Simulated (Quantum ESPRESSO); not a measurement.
# Magnetic state of SrCu2As2 from several starts, part 2 of 2

Does SrCu2As2 prefer parallel or opposed moments, or none?

Quantum ESPRESSO 7.5; LDA; plane waves with GBRV 1.5 LDA potentials, no spin-orbit coupling.

So far: The starting structure; Start 1: ferro ++.

## (3) Start 2: antiferro q=(1/2,1/2,1/2) +−+−

This order needs a doubled cell of 10 atoms. The wavevector q is in fractions of the reciprocal vectors of the crystal's primitive cell, as the cells of these inputs are built from it; moments change sign between cells as cos(2π q·R).

The input, pw.in:

```
&CONTROL
  calculation = 'scf'
  prefix = 'pwscf'
  outdir = './tmp'
  pseudo_dir = './pseudo'
  disk_io = 'nowf'
/
&SYSTEM
  ibrav = 0
  celldm(1) = 8
  nat = 10
  ntyp = 4
  ecutwfc = 40
  ecutrho = 280
  nbnd = 73
  occupations = 'smearing'
  smearing = 'fd'
  degauss = 0.00734986
  nspin = 2
  starting_magnetization(1) = 0
  starting_magnetization(2) = 0.0263
  starting_magnetization(3) = -0.0263
  starting_magnetization(4) = 0
/
&ELECTRONS
  conv_thr = 2d-08
  electron_maxstep = 150
  mixing_beta = 0.3
/
ATOMIC_SPECIES
Sr     87.6200 sr_lda_v1.uspp.F.UPF
Cu1    63.5460 cu_lda_v1.2.uspp.F.UPF
Cu2    63.5460 cu_lda_v1.2.uspp.F.UPF
As     74.9216 as_lda_v1.uspp.F.UPF
CELL_PARAMETERS alat
  -0.9886910320783    0.9886910320783    2.5562940354455
   0.0000000000000    0.0000000000000    2.5562940354455
   0.0000000000000    0.9886910320783    0.0000000000000
ATOMIC_POSITIONS crystal
Sr      0.0000000000    0.0000000000    0.0000000000
Sr      0.5000000000    0.0000000000    0.0000000000
Cu1     0.5000000000    0.7500000000    0.5000000000
Cu2     0.0000000000    0.7500000000    0.5000000000
Cu1     0.0000000000    0.2500000000    0.5000000000
Cu2     0.5000000000    0.2500000000    0.5000000000
As      0.0000000000    0.6297314300    0.0000000000
As      0.5000000000    0.6297314300    0.0000000000
As      0.0000000000    0.3702685700    0.0000000000
As      0.5000000000    0.3702685700    0.0000000000
K_POINTS automatic
4 8 8 0 0 0
```

Launch:

```
$ OMP_NUM_THREADS=1 mpirun -n 4 pw.x -nk 4 -in pw.in > pw.out
```

The log of the run:

```text
[banner, memory and clock lines left out]
Program PWSCF v.7.5 starts

     Message from routine setup:
     using ibrav=0 with symmetry is DISCOURAGED, use correct ibrav instead

     bravais-lattice index     =            0
     lattice parameter (alat)  =       8.0000  a.u.
     unit-cell volume          =    1279.3871 (a.u.)^3
     number of atoms/cell      =           10
     number of atomic types    =            4
     number of electrons       =       116.00
     number of Kohn-Sham states=           73
     kinetic-energy cutoff     =      40.0000  Ry
     charge density cutoff     =     280.0000  Ry
     scf convergence threshold =      2.0E-08
     mixing beta               =       0.3000
     number of iterations used =            8  plain     mixing
     Exchange-correlation= SLA  PZ   NOGX NOGC
                           (   1   1   0   0   0   0   0)

     celldm(1)=   8.000000  celldm(2)=   0.000000  celldm(3)=   0.000000
     celldm(4)=   0.000000  celldm(5)=   0.000000  celldm(6)=   0.000000

     crystal axes: (cart. coord. in units of alat)
               a(1) = (  -0.988691   0.988691   2.556294 )
               a(2) = (   0.000000   0.000000   2.556294 )
               a(3) = (   0.000000   0.988691   0.000000 )

     reciprocal axes: (cart. coord. in units 2 pi/alat)
               b(1) = ( -1.011438  0.000000  0.000000 )
               b(2) = (  1.011438 -0.000000  0.391191 )
               b(3) = (  1.011438  1.011438 -0.000000 )

     PseudoPot. # 1 for Sr read from file:
     sr_lda_v1.uspp.F.UPF
     Pseudo is Ultrasoft + core correction, Zval = 10.0

     PseudoPot. # 2 for Cu read from file:
     cu_lda_v1.2.uspp.F.UPF
     Pseudo is Ultrasoft + core correction, Zval = 19.0

     PseudoPot. # 3 for Cu read from file:
     cu_lda_v1.2.uspp.F.UPF
     Pseudo is Ultrasoft + core correction, Zval = 19.0

     PseudoPot. # 4 for As read from file:
     as_lda_v1.uspp.F.UPF
     Pseudo is Ultrasoft + core correction, Zval =  5.0

     atomic species   valence    mass     pseudopotential
     Sr               10.00    87.62000     Sr( 1.00)
     Cu1              19.00    63.54600     Cu( 1.00)
     Cu2              19.00    63.54600     Cu( 1.00)
     As                5.00    74.92160     As( 1.00)

     Starting magnetic structure
     atomic species   magnetization
     Sr              0.000
     Cu1             0.026
     Cu2            -0.026
     As              0.000

     16 Sym. Ops., with inversion, found ( 8 have fractional translation)

   Cartesian axes

     site n.     atom                  positions (alat units)
         1        Sr     tau(   1) = (   0.0000000   0.0000000   0.0000000  )
         2        Sr     tau(   2) = (  -0.4943455   0.4943455   1.2781470  )
         3        Cu1    tau(   3) = (  -0.4943455   0.9886910   3.1953675  )
         4        Cu2    tau(   4) = (   0.0000000   0.4943455   1.9172205  )
         5        Cu1    tau(   5) = (   0.0000000   0.4943455   0.6390735  )
         6        Cu2    tau(   6) = (  -0.4943455   0.9886910   1.9172205  )
         7        As     tau(   7) = (   0.0000000   0.0000000   1.6097787  )
         8        As     tau(   8) = (  -0.4943455   0.4943455   2.8879257  )
         9        As     tau(   9) = (   0.0000000   0.0000000   0.9465153  )
        10        As     tau(  10) = (  -0.4943455   0.4943455   2.2246624  )

     number of k points=    39  Fermi-Dirac smearing, width (Ry)=  0.0073
                       cart. coord. in units 2pi/alat
        k(    1) = (   0.0000000   0.0000000   0.0000000), wk =   0.0039062
        k(    2) = (   0.1264298   0.1264298   0.0000000), wk =   0.0156250
        k(    3) = (   0.2528596   0.2528596   0.0000000), wk =   0.0156250
        k(    4) = (   0.3792894   0.3792894   0.0000000), wk =   0.0156250
        k(    5) = (  -0.5057192  -0.5057192   0.0000000), wk =   0.0039062
        [... 34 further k-points ...]

     Dense  grid:   101161 G-vectors     FFT dimensions: ( 128, 120,  45)

     Smooth grid:    43707 G-vectors     FFT dimensions: (  96,  90,  32)

     Generating pointlists ...
     new r_m :   0.3192 (alat units)  2.5535 (a.u.) for type    1
     new r_m :   0.2401 (alat units)  1.9211 (a.u.) for type    2
     new r_m :   0.2401 (alat units)  1.9211 (a.u.) for type    3
     new r_m :   0.2401 (alat units)  1.9211 (a.u.) for type    4

     Initial potential from superposition of free atoms

     starting charge     111.9451, renormalised to     116.0000

     negative rho (up, down):  6.609E-02 6.609E-02
     Starting wfcs are   94 randomized atomic wfcs

     Self-consistent Calculation

     iteration #  1     ecut=    40.00 Ry     beta= 0.30
     Davidson diagonalization with overlap
     ethr =  1.00E-02,  avg # of iterations =  3.3

     negative rho (up, down):  6.492E-02 6.492E-02

     total energy              =   -1913.23444498 Ry
     estimated scf accuracy    <       4.23310744 Ry

     total magnetization       =    -0.00 Bohr mag/cell
     absolute magnetization    =     0.77 Bohr mag/cell

     iteration #  2     ecut=    40.00 Ry     beta= 0.30
     Davidson diagonalization with overlap
     ethr =  3.65E-03,  avg # of iterations =  3.0

     negative rho (up, down):  6.464E-02 6.465E-02

     total energy              =   -1914.11073361 Ry
     estimated scf accuracy    <       1.49564624 Ry

     total magnetization       =    -0.00 Bohr mag/cell
     absolute magnetization    =     0.24 Bohr mag/cell

     [... further iterations left out ...]

     iteration # 15     ecut=    40.00 Ry     beta= 0.30
     Davidson diagonalization with overlap
     ethr =  5.45E-11,  avg # of iterations =  6.2

     negative rho (up, down):  6.566E-02 6.566E-02

     total energy              =   -1914.22637715 Ry
     estimated scf accuracy    <       0.00000034 Ry

     total magnetization       =     0.00 Bohr mag/cell
     absolute magnetization    =     0.00 Bohr mag/cell

     iteration # 16     ecut=    40.00 Ry     beta= 0.30
     Davidson diagonalization with overlap
     ethr =  5.45E-11,  avg # of iterations =  3.8

     negative rho (up, down):  6.566E-02 6.566E-02

     Magnetic moment per site  (integrated on atomic sphere of radius R)
     atom   1 (R=0.319)  charge=  8.2874  magn= -0.0000
     atom   2 (R=0.319)  charge=  8.2874  magn= -0.0000
     atom   3 (R=0.240)  charge= 17.6150  magn= -0.0000
     atom   4 (R=0.240)  charge= 17.6150  magn=  0.0000
     atom   5 (R=0.240)  charge= 17.6150  magn= -0.0000
     atom   6 (R=0.240)  charge= 17.6150  magn=  0.0000
     atom   7 (R=0.240)  charge=  2.7390  magn= -0.0000
     atom   8 (R=0.240)  charge=  2.7390  magn=  0.0000
     atom   9 (R=0.240)  charge=  2.7390  magn=  0.0000
     atom  10 (R=0.240)  charge=  2.7390  magn= -0.0000

     End of self-consistent calculation

     [... lines left out ...]
     the Fermi energy is    10.4511 ev

!    total energy              =   -1914.22637720 Ry
     estimated scf accuracy    <          5.7E-09 Ry
     smearing contrib. (-TS)   =      -0.00919739 Ry
     internal energy E=F+TS    =   -1914.21717981 Ry

     The total energy is F=E-TS. E is the sum of the following terms:
     one-electron contribution =   -1638.32823184 Ry
     hartree contribution      =     868.18440542 Ry
     xc contribution           =    -314.14064577 Ry
     ewald contribution        =    -829.93270761 Ry

     total magnetization       =     0.00 Bohr mag/cell
     absolute magnetization    =     0.00 Bohr mag/cell

     convergence has been achieved in  16 iterations
```

It took 3.8 min on 4 MPI ranks of AMD EPYC 9R45, shared host; peak memory 1.5 GiB.

The spin moment in the atom's sphere vanishes on all atoms.

Read from the output:

```
smearing term TS       : 0.1251 eV
magnetization          : 0 μB
absolute magnetization : 0 μB
final state            : non-magnetic
```

Valence density in the bc plane at fractional x = 0.000, with atoms of Sr and Cu and As within 0.2 Å of it. It is the smooth field of the valence electrons, not physical close to the nuclei.

Ten steps, logarithmic in the rise over the least value, from '_' (-1 e/Å³) to '@' (61 e/Å³), each cell a mean:
```
::==--..........::::::::::::::::::::::::::::..........::----
----::..........::::::::::::....::::::::::::..........::::--
::::..........::::::::::::........::::::::::::::........::::
..........::::----::::................::::::----::..........
..........::++%%##--::..................::++%%##--::........
..........::**@@%%==::..................::**@@%%==::........
..........::==##**--::..................::==##**--::........
............::::::::::::..............::::::::::::..........
::::............::::::::::::......::::::::::::..........::::
----::..........::::::::::::::..::::::::::::..........::----
__----..........::::::--..::::::::::::--::::..........::----
```
Columns run along b (10.8 Å), rows up along c (4.2 Å). Atoms in or near the plane, at fractional coordinates: Sr at (0.00, 0.00), Cu at (0.75, 0.50), Cu at (0.25, 0.50), As at (0.63, 0.00), As at (0.37, 0.00).

## (4) Run 3, typed as antiferro +−

The input, pw.in:

```
&CONTROL
  calculation = 'scf'
  prefix = 'pwscf'
  outdir = './tmp'
  pseudo_dir = './pseudo'
  disk_io = 'nowf'
/
&SYSTEM
  ibrav = 0
  celldm(1) = 8
  nat = 5
  ntyp = 4
  ecutwfc = 40
  ecutrho = 280
  nbnd = 39
  occupations = 'smearing'
  smearing = 'fd'
  degauss = 0.00734986
  nspin = 2
  starting_magnetization(1) = 0
  starting_magnetization(2) = 0.0263
  starting_magnetization(3) = -0.0263
  starting_magnetization(4) = 0
/
&ELECTRONS
  conv_thr = 1d-08
  electron_maxstep = 150
  mixing_beta = 0.3
/
ATOMIC_SPECIES
Sr     87.6200 sr_lda_v1.uspp.F.UPF
Cu1    63.5460 cu_lda_v1.2.uspp.F.UPF
Cu2    63.5460 cu_lda_v1.2.uspp.F.UPF
As     74.9216 as_lda_v1.uspp.F.UPF
CELL_PARAMETERS alat
  -0.4943455160391    0.4943455160391    1.2781470177227
   0.4943455160391   -0.4943455160391    1.2781470177227
   0.4943455160391    0.4943455160391   -1.2781470177227
ATOMIC_POSITIONS crystal
Sr      0.0000000000    0.0000000000    0.0000000000
Cu1     0.2500000000    0.7500000000    0.5000000000
Cu2     0.7500000000    0.2500000000    0.5000000000
As      0.6297314300    0.6297314300    0.0000000000
As      0.3702685700    0.3702685700    0.0000000000
K_POINTS automatic
8 8 8 0 0 0
```

The log of the run:

```text
     [... lines left out ...]
Program PWSCF v.7.5 starts
     [... lines left out ...]
     number of atoms/cell      =            5
     [... lines left out ...]
     number of electrons       =        58.00
     number of Kohn-Sham states=           39
     kinetic-energy cutoff     =      40.0000  Ry
     charge density cutoff     =     280.0000  Ry
     scf convergence threshold =      1.0E-08
     [... lines left out ...]
      8 Sym. Ops. (no inversion) found
     [... lines left out ...]
     number of k points=    59  Fermi-Dirac smearing, width (Ry)=  0.0073
     [... lines left out ...]
     iteration # 15     ecut=    40.00 Ry     beta= 0.30
     [... lines left out ...]
     Magnetic moment per site  (integrated on atomic sphere of radius R)
     atom   1 (R=0.319)  charge=  8.2874  magn= -0.0000
     atom   2 (R=0.240)  charge= 17.6147  magn= -0.0000
     atom   3 (R=0.240)  charge= 17.6147  magn=  0.0000
     atom   4 (R=0.240)  charge=  2.7393  magn=  0.0000
     atom   5 (R=0.240)  charge=  2.7393  magn=  0.0000
     [... lines left out ...]
     the Fermi energy is    10.4511 ev
!    total energy              =    -957.11318180 Ry
     estimated scf accuracy    <          5.3E-09 Ry
     smearing contrib. (-TS)   =      -0.00459868 Ry
     [... lines left out ...]
     total magnetization       =     0.00 Bohr mag/cell
     absolute magnetization    =     0.00 Bohr mag/cell
     convergence has been achieved in  15 iterations
```

Run time: 71 s. Hardware: 4 MPI ranks; peak memory 0.75 GiB.

The spin moment in the atom's sphere vanishes on all atoms.

Read from the output:

```
smearing term TS       : 0.06257 eV
magnetization          : 0 μB
absolute magnetization : 0 μB
final state            : non-magnetic
```

## (5) Run 4 (no spin polarisation)

The input, pw.in:

```
&CONTROL
  calculation = 'scf'
  prefix = 'pwscf'
  outdir = './tmp'
  pseudo_dir = './pseudo'
  disk_io = 'nowf'
/
&SYSTEM
  ibrav = 0
  celldm(1) = 8
  nat = 5
  ntyp = 3
  ecutwfc = 40
  ecutrho = 280
  nbnd = 39
  occupations = 'smearing'
  smearing = 'fd'
  degauss = 0.00734986
/
&ELECTRONS
  conv_thr = 1d-08
  electron_maxstep = 150
  mixing_beta = 0.3
/
ATOMIC_SPECIES
Sr     87.6200 sr_lda_v1.uspp.F.UPF
Cu     63.5460 cu_lda_v1.2.uspp.F.UPF
As     74.9216 as_lda_v1.uspp.F.UPF
CELL_PARAMETERS alat
  -0.4943455160391    0.4943455160391    1.2781470177227
   0.4943455160391   -0.4943455160391    1.2781470177227
   0.4943455160391    0.4943455160391   -1.2781470177227
ATOMIC_POSITIONS crystal
Sr      0.0000000000    0.0000000000    0.0000000000
Cu      0.2500000000    0.7500000000    0.5000000000
Cu      0.7500000000    0.2500000000    0.5000000000
As      0.6297314300    0.6297314300    0.0000000000
As      0.3702685700    0.3702685700    0.0000000000
K_POINTS automatic
8 8 8 0 0 0
```

The log of the run:

```text
     [... lines left out ...]
Program PWSCF v.7.5 starts
     [... lines left out ...]
     number of atoms/cell      =            5
     [... lines left out ...]
     number of electrons       =        58.00
     number of Kohn-Sham states=           39
     kinetic-energy cutoff     =      40.0000  Ry
     charge density cutoff     =     280.0000  Ry
     scf convergence threshold =      1.0E-08
     [... lines left out ...]
     16 Sym. Ops., with inversion, found
     [... lines left out ...]
     number of k points=    59  Fermi-Dirac smearing, width (Ry)=  0.0073
     [... lines left out ...]
     iteration # 15     ecut=    40.00 Ry     beta= 0.30
     [... lines left out ...]
     the Fermi energy is    10.4511 ev
!    total energy              =    -957.11318181 Ry
     estimated scf accuracy    <          5.8E-10 Ry
     smearing contrib. (-TS)   =      -0.00459864 Ry
     [... lines left out ...]
     convergence has been achieved in  15 iterations
```

It took 38 s on 4 MPI ranks; peak memory 0.52 GiB; 2.5 min of CPU time.

Read from the output:

- smearing term TS: 0.06257 eV
- final state: non-magnetic (no spin polarisation)

## (6) Ranking

An order is kept where moments of 0.15 μB or more survive with the typed signs; meshes match where a doubled cell samples the same k points as the first cell.

Orders:

```tsv
start	final state	typed order kept	energy over the lowest (meV a seeded atom)	largest site moment (μB)	net moment (μB a cell of the first run)	mesh matched	CPU time (s)
ferro ++	non-magnetic	no	0.04622	0	0	yes	276
antiferro q=(1/2,1/2,1/2) +-+-	non-magnetic	no	0	0	0	yes	911
antiferro +-	non-magnetic	no	0.04625	0	0	yes	282
no spin polarisation	non-magnetic	-	0.04621	0	0	yes	149.8
```

## (7) What came out

```json
{
  "lowest state found": "non-magnetic (from ferro ++, antiferro q=(1/2,1/2,1/2) +-+-, antiferro +- and no spin polarisation)",
  "largest site moment": "0 μB"
}
```

**Reading.** The lowest state carries no moment, and no start kept one. This is the lowest of 4 collinear or spinless starts, no proof of the ground state. Energies are free energies at an electronic temperature of 1160 K, which lowers moments and differences where the moments are itinerant.

[Logs and program files are shortened in this print: banners, set-up blocks, solver, clock and traceback lines can be left out without a mark of their own.]

[Logs are printed without paths, hosts, clocks, repeated set-up lines and the standing remarks that a program may print on its own settings, such as how far it seeks lower states.]

[Hosts, paths, dates, database ids (printed as entryN), source tags and the programs' standing remarks are cut or masked in the printed files.]

[Where a cell is said to come from a database of computed structures, the database is the Materials Project.]
